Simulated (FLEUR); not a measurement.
# CoTe: which magnetic order is lowest

Aim: find out whether CoTe carries moments, and which collinear order costs least.

Program: FLEUR MaX-R8.1. Level of theory: PBEsol; all-electron FLAPW, Dirac cores, scalar-relativistic bands. Results are calculated unless marked as measured.

The database entry behind the starting cell differs from later determinations by our own check (0.1 to 0.3 % short, probably kX units), so it need not match the best structure at ambient conditions.

## (1) Set-up

The structure is hexagonal, space group P6_3/mmc (No. 194). Conventional cell: a = 3.886 Å, b = 3.886 Å, c = 5.360 Å, α = 90.00°, β = 90.00°, γ = 120.00°. Nearest to Co lie 6 Te at 2.61 Å and 2 Co at 2.68 Å. Nearest to Te lie 6 Co at 2.61 Å. Farther neighbours and most contacts between anions are not listed.

## (2) Start 1: ferro ++

The parallel start is the test of whether parallel moments hold.

inpgen writes inp.xml from crystal.txt; cutoffs, mixing, functional, smearing and local orbitals are then set in the file. The k list default-1 (kpts.xml, not shown) is a Γ-centred 6×6×6 mesh; where the ranks do not divide the number of points, some are split in two of half the weight.

Input file inp.xml:

```
<?xml version="1.0" encoding="UTF-8" standalone="no"?>
<fleurInput fleurInputVersion="0.39">
   <comment>
      CoTe
   </comment>
   <calculationSetup>
      <cutoffs Kmax="3.6" Gmax="10.8" GmaxXC="10.8" numbands="0"/>
      <scfLoop itmax="130" minDistance="0.00002" maxIterBroyd="15" imix="Anderson" alpha="0.05" precondParam="0.0" spinf="2.0" sdNocoIR="T"/>
      <coreElectrons ctail="T" frcor="F" kcrel="0" coretail_lmax="0"/>
      <xcFunctional name="PBEs" relativisticCorrections="F"/>
      <magnetism jspins="2"/>
      <soc l_soc="F" theta="0.0" phi="0.0" spav="F"/>
      <expertModes spex="0" secvar="F"/>
      <geometryOptimization l_f="F" forcealpha="1.0" forcemix="BFGS" epsdisp="0.00001" epsforce="0.00001"/>
      <ldaU l_linMix="F" mixParam="0.05" spinf="1.0"/>
   </calculationSetup>
   <cell>
      <bzIntegration valenceElectrons="66.0" mode="hist" fermiSmearingEnergy="0.00293995">
         <kPointListSelection listName="default-1"/>
         <xi:include xmlns:xi="http://www.w3.org/2001/XInclude" href="kpts.xml"> </xi:include>
      </bzIntegration>
      <xi:include xmlns:xi="http://www.w3.org/2001/XInclude" href="sym.xml"> </xi:include>
      <bulkLattice scale="1.0">
         <bravaisMatrix>
            <row-1>    7.3434757201955998     0.0000000000000000     0.0000000000000000</row-1>
            <row-2>   -3.6717378600977999     6.3596365257516565     0.0000000000000000</row-2>
            <row-3>    0.0000000000000000     0.0000000000000000    10.1289320278560009</row-3>
         </bravaisMatrix>
      </bulkLattice>
   </cell>
   <atomSpecies>
      <species name="Cobalt (Co3.000" element="Co" atomicNumber="27">
         <mtSphere radius="2.41" gridPoints="797" logIncrement="0.015"/>
         <atomicCutoffs lmax="10" lnonsphr="8"/>
         <electronConfig flipSpins="F">
            <coreConfig>(1s1/2) (2s1/2) (2p1/2) (2p3/2)</coreConfig>
            <valenceConfig>(3s1/2) (3p1/2) (3p3/2) (4s1/2) (3d3/2) (3d5/2)</valenceConfig>
            <stateOccupation state="(3d3/2)" spinUp="2.0" spinDown="0.8"/>
            <stateOccupation state="(3d5/2)" spinUp="3.0" spinDown="1.2"/>
         </electronConfig>
         <energyParameters s="4" p="4" d="3" f="4"/>
         <lo type="SCLO" l="0" n="3" eDeriv="0"/>
         <lo type="SCLO" l="1" n="3" eDeriv="0"/>
      </species>
      <species name="Tellurium (Te)" element="Te" atomicNumber="52">
         <mtSphere radius="2.41" gridPoints="797" logIncrement="0.016"/>
         <atomicCutoffs lmax="10" lnonsphr="8"/>
         <electronConfig flipSpins="F">
            <coreConfig>(1s1/2) (2s1/2) (2p1/2) (2p3/2) (3s1/2) (3p1/2) (3p3/2) (4s1/2) (3d3/2) (3d5/2) (4p1/2) (4p3/2)</coreConfig>
            <valenceConfig>(5s1/2) (4d3/2) (4d5/2) (5p1/2) (5p3/2)</valenceConfig>
            <stateOccupation state="(5p1/2)" spinUp="0.666667" spinDown="0.666667"/>
            <stateOccupation state="(5p3/2)" spinUp="1.333333" spinDown="1.333333"/>
         </electronConfig>
         <energyParameters s="5" p="5" d="5" f="4"/>
         <lo type="SCLO" l="2" n="4" eDeriv="0"/>
      </species>
   </atomSpecies>
   <atomGroups>
      <atomGroup species="Cobalt (Co3.000">
         <relPos label="                   1">.0000000000 .0000000000 .0000000000</relPos>
         <relPos label="                   2">.0000000000 .0000000000 1.000/2.000</relPos>
         <force calculate="T" relaxXYZ="TTT"/>
      </atomGroup>
      <atomGroup species="Tellurium (Te)">
         <relPos label="                   3">1.000/3.000 -1.000/3.000 1.000/4.000</relPos>
         <relPos label="                   4">-1.000/3.000 1.000/3.000 -1.000/4.000</relPos>
         <force calculate="T" relaxXYZ="TTT"/>
      </atomGroup>
   </atomGroups>
   <output dos="F" band="F" slice="F">
      <bandDOS minEnergy="-.5*Htr" maxEnergy="0.5*Htr" sigma="0.015" storeEVData="T"/>
      <plotting iplot="0" polar="F">
         <plot TwoD="T" vec1="  1.0  0.0  0.0" vec2="  0.0  1.0  0.0" vec3="  0.0  0.0  1.0" zero="  0.0  0.0  0.0" file="plot"/>
      </plotting>
      <moessbauerParams electricFieldGradient="F" isomerShift="F" coreHyperfine="F" valenceHyperfine="F"/>
   </output>
</fleurInput>
```

Input file crystal.txt:

```
CoTe
&input film=F cartesian=F /
3.88600000000  0.00000000000  0.00000000000
-1.94300000000  3.36537471910  0.00000000000
0.00000000000  0.00000000000  5.36000000000
1.8897261246
1.0 1.0 1.0

4
27 0.00000000000  0.00000000000  0.00000000000 : 3.000
27 0.00000000000  0.00000000000  0.50000000000 : 3.000
52 0.33333333333  0.66666666667  0.25000000000
52 0.66666666667  0.33333333333  0.75000000000

&kpt div1=6 div2=6 div3=6 gamma=T /
```

Command:

```
$ OMP_NUM_THREADS=1 inpgen -f crystal.txt > inpgen.log  # inp.xml is then edited as shown
$ OMP_NUM_THREADS=1 mpirun -n 4 fleur_MPI > fleur.log
```

Output:

```text
Welcome to FLEUR        (www.flapw.de)
      MaX-Release 8.1          (www.max-centre.eu)

 ========== k-point set info ==========
 Selected k-point list: default-1
 k-point list type: mesh
 6 x 6 x 6
 Number of k points: 28

 ------------Calculation Setup---------------------------
 Number of MPI-tasks      :            4
 Number of PE/node        :            4
 Number of OMP-threads    :            1
 k-points in parallel     :            4
 pe's per k-point         :            1
 No of k-point loops      :            7
 Eigenvalue solver        :       lapack
 Number of basis functions:          428
 Approximate size of matrices (H+S) per k-point:         0.003 GB
 --------------------------------------------------------
 Iteration:     1   Distance:      41.92144899 me/bohr^3
 Iteration:     2   Distance:      35.34486407 me/bohr^3
 Iteration:     3   Distance:      23.37546641 me/bohr^3
 Iteration:     4   Distance:      17.50204564 me/bohr^3
 Iteration:     5   Distance:       5.88683743 me/bohr^3
 Iteration:     6   Distance:       5.97963143 me/bohr^3
 Iteration:     7   Distance:       4.86609343 me/bohr^3
 Iteration:     8   Distance:       4.54572160 me/bohr^3
 Iteration:     9   Distance:       4.02391083 me/bohr^3
 Iteration:    10   Distance:       5.75253356 me/bohr^3
[... 18 iterations left out ...]
 Iteration:    29   Distance:       0.00233399 me/bohr^3
 Iteration:    30   Distance:       0.00227377 me/bohr^3
 Iteration:    31   Distance:       0.00132672 me/bohr^3
 Iteration:    32   Distance:       0.00097241 me/bohr^3
 Iteration:    33   Distance:       0.00075832 me/bohr^3
 Iteration:    34   Distance:       0.00036615 me/bohr^3
 Iteration:    35   Distance:       0.00035887 me/bohr^3
 Iteration:    36   Distance:       0.00020183 me/bohr^3
 Iteration:    37   Distance:       0.00003558 me/bohr^3
 Iteration:    38   Distance:       0.00000932 me/bohr^3

 ********************************************************************
 Run finished successfully
 Stop message:
   all done
 ********************************************************************

--- out.xml (last complete iteration) ---
<iteration numberForCurrentRun="   38" overallNumber="   38">
         [... left out ...]
         <bandgap value="0.0173846455" units="eV"/>
         <sumValenceSingleParticleEnergies value="-46.3981999313" units="Htr"/>
         <FermiEnergy value="0.3775781978" units="Htr"/>
         <valenceDensity>
            <mtCharges spin="1">
               <mtCharge atomType="1" total="8.2116240" s="1.1989349" p="3.2162466" d="3.7792549" f="0.0140347"/>
               <mtCharge atomType="2" total="6.7053619" s="0.6813890" p="0.9700309" d="5.0338016" f="0.0167118"/>
            </mtCharges>
            <mtCharges spin="2">
               <mtCharge atomType="1" total="8.2116233" s="1.1989349" p="3.2162465" d="3.7792542" f="0.0140347"/>
               <mtCharge atomType="2" total="6.7053620" s="0.6813890" p="0.9700309" d="5.0338016" f="0.0167118"/>
            </mtCharges>
            <spinDependentCharge spin="1" total="33.0000007" interstitial="3.1660289" mtSpheres="29.8339718"/>
            <spinDependentCharge spin="2" total="32.9999993" interstitial="3.1660288" mtSpheres="29.8339704"/>
            <totalCharge value="66.0000000000"/>
         </valenceDensity>
         [... left out ...]
         <allElectronCharges>
            <spinDependentCharge spin="1" total="79.0000007" interstitial="3.1671392" mtSpheres="75.8328616"/>
            <spinDependentCharge spin="2" total="78.9999992" interstitial="3.1671391" mtSpheres="75.8328602"/>
            <totalCharge value="157.9999999805"/>
         </allElectronCharges>
         <magneticMomentsInMTSpheres units="muBohr">
            <globalMagMoment atomType="1" vec="0.00000   0.00000   0.00000"/>
            <localMagMoment atomType="1" vec="0.00000   0.00000   0.00000"/>
            <globalMagMoment atomType="2" vec="0.00000   0.00000   0.00000"/>
            <localMagMoment atomType="2" vec="0.00000   0.00000   0.00000"/>
         </magneticMomentsInMTSpheres>
         <moessbauerParams unitsHFF="kG" unitsIS="e/bohr^3" unitsEFG="Htr/bohr^2">
         </moessbauerParams>
         <totalEnergy value="   -16372.5755561592" units="Htr">
            <sumOfEigenvalues value="    -9839.6695204285">
               <coreElectrons value="-9793.2713204972"/>
               <valenceElectrons value="-46.3981999313"/>
            </sumOfEigenvalues>
            <densityCoulombPotentialIntegral value="-26424.8068585144"/>
            <densityEffectivePotentialIntegral value="-27033.8670689398"/>
            <chargeDenXCDenIntegral value="-463.5979225824"/>
            <FockExchangeEnergyValence value="0.0000000000"/>
            <FockExchangeEnergyCore value="0.0000000000"/>
            <atomTypeDependentContributions atomType="1">
               <electronNucleiInteractionDifferentMTs value="3340.3235993238"/>
               <MadelungTerm value="-16.0261377594"/>
            </atomTypeDependentContributions>
            <atomTypeDependentContributions atomType="2">
               <electronNucleiInteractionDifferentMTs value="16465.8135470133"/>
               <MadelungTerm value="-68.6084687345"/>
            </atomTypeDependentContributions>
            <tkbTimesEntropy value="0.0028489214"/>
            <freeEnergy value="-16372.5784050806"/>
            <extrapolationTo0K value="-16372.5769806199"/>
         </totalEnergy>
         <densityConvergence units="me/bohr^3">
            <chargeDensity spin="1" distance="0.0000073701"/>
            <chargeDensity spin="2" distance="0.0000045451"/>
            <overallChargeDensity distance="0.0000093159"/>
            <spinDensity distance="0.0000079477"/>
         </densityConvergence>
      </iteration>
```

Elapsed: 39 s, on 4 MPI ranks of Intel Xeon 6975P-C (Granite Rapids), shared host; peak memory 0.29 GiB.

The spin moment in the muffin-tin sphere vanishes on all atoms.

Read from the output:

```yaml
free_energy: -445520.5548 eV
program_s_band_gap_on_this_mesh_in_a_metal_only_a_level_spacing: 0.01738 eV
final_state: non-magnetic
```

After 38 cycles the seed has died away: no moment is left.

## (3) Order 2, typed as antiferro q=(0,1/2,0) +--+

Another pattern of signs weighs the neighbour shells otherwise.

The cell is doubled to 8 atoms to hold this order. The mesh is halved along the doubled vector, so that both cells sample the same points. The k list default-1 (kpts.xml, not shown) is a Γ-centred 6×3×6 mesh.

inp.xml: that of step 2 with these lines changed.

```diff
@@ -17,3 +17,3 @@
    <cell>
-      <bzIntegration valenceElectrons="66.0" mode="hist" fermiSmearingEnergy="0.00293995">
+      <bzIntegration valenceElectrons="132.0" mode="hist" fermiSmearingEnergy="0.00293995">
          <kPointListSelection listName="default-1"/>
@@ -25,3 +25,3 @@
             <row-1>    7.3434757201955998     0.0000000000000000     0.0000000000000000</row-1>
-            <row-2>   -3.6717378600977999     6.3596365257516565     0.0000000000000000</row-2>
+            <row-2>   -7.3434757201955998    12.7192730515033130     0.0000000000000000</row-2>
             <row-3>    0.0000000000000000     0.0000000000000000    10.1289320278560009</row-3>
@@ -39,2 +39,15 @@
             <stateOccupation state="(3d5/2)" spinUp="3.0" spinDown="1.2"/>
+         </electronConfig>
+         <energyParameters s="4" p="4" d="3" f="4"/>
+         <lo type="SCLO" l="0" n="3" eDeriv="0"/>
+         <lo type="SCLO" l="1" n="3" eDeriv="0"/>
+      </species>
+      <species name="Cobalt (Co-3.000" element="Co" atomicNumber="27">
+         <mtSphere radius="2.41" gridPoints="797" logIncrement="0.015"/>
+         <atomicCutoffs lmax="10" lnonsphr="8"/>
+         <electronConfig flipSpins="F">
+            <coreConfig>(1s1/2) (2s1/2) (2p1/2) (2p3/2)</coreConfig>
+            <valenceConfig>(3s1/2) (3p1/2) (3p3/2) (4s1/2) (3d3/2) (3d5/2)</valenceConfig>
+            <stateOccupation state="(3d3/2)" spinUp="0.8" spinDown="2.0"/>
+            <stateOccupation state="(3d5/2)" spinUp="1.2" spinDown="3.0"/>
          </electronConfig>
@@ -60,3 +73,8 @@
          <relPos label="                   1">.0000000000 .0000000000 .0000000000</relPos>
-         <relPos label="                   2">.0000000000 .0000000000 1.000/2.000</relPos>
+         <relPos label="                   4">.0000000000 1.000/2.000 1.000/2.000</relPos>
+         <force calculate="T" relaxXYZ="TTT"/>
+      </atomGroup>
+      <atomGroup species="Cobalt (Co-3.000">
+         <relPos label="                   2">.0000000000 1.000/2.000 .0000000000</relPos>
+         <relPos label="                   3">.0000000000 .0000000000 1.000/2.000</relPos>
          <force calculate="T" relaxXYZ="TTT"/>
@@ -64,4 +82,6 @@
       <atomGroup species="Tellurium (Te)">
-         <relPos label="                   3">1.000/3.000 -1.000/3.000 1.000/4.000</relPos>
-         <relPos label="                   4">-1.000/3.000 1.000/3.000 -1.000/4.000</relPos>
+         <relPos label="                   5">1.000/3.000 1.000/3.000 1.000/4.000</relPos>
+         <relPos label="                   6">1.000/3.000 -1.000/6.000 1.000/4.000</relPos>
+         <relPos label="                   7">-1.000/3.000 1.000/6.000 -1.000/4.000</relPos>
+         <relPos label="                   8">-1.000/3.000 -1.000/3.000 -1.000/4.000</relPos>
          <force calculate="T" relaxXYZ="TTT"/>
```

Input file crystal.txt:

```
CoTe
&input film=F cartesian=F /
3.88600000000  0.00000000000  0.00000000000
-3.88600000000  6.73074943820  0.00000000000
0.00000000000  0.00000000000  5.36000000000
1.8897261246
1.0 1.0 1.0

8
27 0.00000000000  0.00000000000  0.00000000000 : 3.000
27 0.00000000000  0.50000000000  0.00000000000 : -3.000
27 0.00000000000  0.00000000000  0.50000000000 : -3.000
27 0.00000000000  0.50000000000  0.50000000000 : 3.000
52 0.33333333338  0.33333333338  0.25000000000
52 0.33333333338  0.83333333338  0.25000000000
52 0.66666666662  0.16666666662  0.75000000000
52 0.66666666662  0.66666666662  0.75000000000

&kpt div1=6 div2=3 div3=6 gamma=T /
```

Output:

```text
[banner, memory and clock lines left out]
Welcome to FLEUR        (www.flapw.de)
      MaX-Release 8.1          (www.max-centre.eu)

 ========== k-point set info ==========
 Selected k-point list: default-1
 k-point list type: mesh
 6 x 3 x 6
 Number of k points: 40

 ------------Calculation Setup---------------------------
 Number of PE/node        :            4
 Number of OMP-threads    :            1
 k-points in parallel     :            4
 pe's per k-point         :            1
 No of k-point loops      :           10
 Eigenvalue solver        :       lapack
 Number of basis functions:          856
 Approximate size of matrices (H+S) per k-point:         0.011 GB
 Iteration:     1   Distance:      40.67395399 me/bohr^3
 Iteration:     2   Distance:      34.36812004 me/bohr^3
 Iteration:     3   Distance:      23.45096800 me/bohr^3
 Iteration:     4   Distance:      11.79423812 me/bohr^3
 Iteration:     5   Distance:       5.56080128 me/bohr^3
 Iteration:     6   Distance:       4.98823563 me/bohr^3
 Iteration:     7   Distance:       3.91890461 me/bohr^3
 Iteration:     8   Distance:       3.71878931 me/bohr^3
 Iteration:     9   Distance:       3.52361344 me/bohr^3
 Iteration:    10   Distance:       2.00416310 me/bohr^3
[... 28 iterations left out ...]
 Iteration:    39   Distance:       0.00077170 me/bohr^3
 Iteration:    40   Distance:       0.00050505 me/bohr^3
 Iteration:    41   Distance:       0.00023925 me/bohr^3
 Iteration:    42   Distance:       0.00005340 me/bohr^3
 Iteration:    43   Distance:       0.00004304 me/bohr^3
 Iteration:    44   Distance:       0.00003873 me/bohr^3
 Iteration:    45   Distance:       0.00003635 me/bohr^3
 Iteration:    46   Distance:       0.00003347 me/bohr^3
 Iteration:    47   Distance:       0.00002180 me/bohr^3
 Iteration:    48   Distance:       0.00001227 me/bohr^3

 ********************************************************************
 Run finished successfully
 Stop message:
   all done
 ********************************************************************

--- out.xml (last complete iteration) ---
<iteration numberForCurrentRun="   48" overallNumber="   48">
         [... left out ...]
         <bandgap value="0.0173828105" units="eV"/>
         <sumValenceSingleParticleEnergies value="-92.7963964629" units="Htr"/>
         <FermiEnergy value="0.3775782207" units="Htr"/>
         <valenceDensity>
            <mtCharges spin="1">
               <mtCharge atomType="1" total="8.2116259" s="1.1989349" p="3.2162465" d="3.7792568" f="0.0140347"/>
               <mtCharge atomType="2" total="8.2116234" s="1.1989349" p="3.2162465" d="3.7792543" f="0.0140347"/>
               <mtCharge atomType="3" total="6.7053619" s="0.6813891" p="0.9700309" d="5.0338016" f="0.0167118"/>
            </mtCharges>
            <mtCharges spin="2">
               <mtCharge atomType="1" total="8.2116214" s="1.1989349" p="3.2162465" d="3.7792524" f="0.0140347"/>
               <mtCharge atomType="2" total="8.2116239" s="1.1989349" p="3.2162465" d="3.7792549" f="0.0140347"/>
               <mtCharge atomType="3" total="6.7053620" s="0.6813890" p="0.9700309" d="5.0338016" f="0.0167118"/>
            </mtCharges>
            <spinDependentCharge spin="1" total="66.0000038" interstitial="6.3320576" mtSpheres="59.6679463"/>
            <spinDependentCharge spin="2" total="65.9999962" interstitial="6.3320578" mtSpheres="59.6679384"/>
            <totalCharge value="132.0000000000"/>
         </valenceDensity>
         [... left out ...]
         <magneticMomentsInMTSpheres units="muBohr">
            <globalMagMoment atomType="1" vec="0.00000   0.00000   0.00000"/>
            <localMagMoment atomType="1" vec="0.00000   0.00000   0.00000"/>
            <globalMagMoment atomType="2" vec="0.00000   0.00000   0.00000"/>
            <localMagMoment atomType="2" vec="0.00000   0.00000   0.00000"/>
            <globalMagMoment atomType="3" vec="0.00000   0.00000   0.00000"/>
            <localMagMoment atomType="3" vec="0.00000   0.00000   0.00000"/>
         </magneticMomentsInMTSpheres>
         [... left out ...]
         <totalEnergy value="   -32745.1511123053" units="Htr">
            <sumOfEigenvalues value="   -19679.3390278049">
               <coreElectrons value="-19586.5426313420"/>
               <valenceElectrons value="-92.7963964629"/>
            </sumOfEigenvalues>
            <densityCoulombPotentialIntegral value="-52849.6137199539"/>
            <densityEffectivePotentialIntegral value="-54067.7341408404"/>
            <chargeDenXCDenIntegral value="-927.1958456177"/>
            <FockExchangeEnergyValence value="0.0000000000"/>
            <FockExchangeEnergyCore value="0.0000000000"/>
         [... left out ...]
            <tkbTimesEntropy value="0.0056978435"/>
            <freeEnergy value="-32745.1568101488"/>
            <extrapolationTo0K value="-32745.1539612271"/>
         </totalEnergy>
         <densityConvergence units="me/bohr^3">
            <chargeDensity spin="1" distance="0.0000069598"/>
            <chargeDensity spin="2" distance="0.0000069603"/>
            <overallChargeDensity distance="0.0000065653"/>
            <spinDensity distance="0.0000122747"/>
         </densityConvergence>
      </iteration>
```

The job ended after 7.4 min (4 MPI ranks; peak memory 0.74 GiB; 30 min of CPU time).

The spin moment in the muffin-tin sphere vanishes on all atoms.

This step gave:

```
free energy                                                       : -891041.1096 eV
program's band gap on this mesh (in a metal only a level spacing) : 0.01738 eV
final state                                                       : non-magnetic
```

It ends in the same state without moments as the first start; the 8.4e-5 meV a seeded atom between them is numerical noise.

(Continued in part 2 of 2.)

[Logs and program files are shortened in this print: banners, set-up blocks, solver, clock and traceback lines can be left out without a mark of their own.]

[Logs are printed without paths, hosts, clocks, repeated set-up lines and the standing remarks that a program may print on its own settings, such as how far it seeks lower states.]

[Hosts, paths, dates, database ids (printed as entryN), source tags and the programs' standing remarks are cut or masked in the printed files.]

[Where a cell is said to come from a database of computed structures, the database is the Materials Project.]
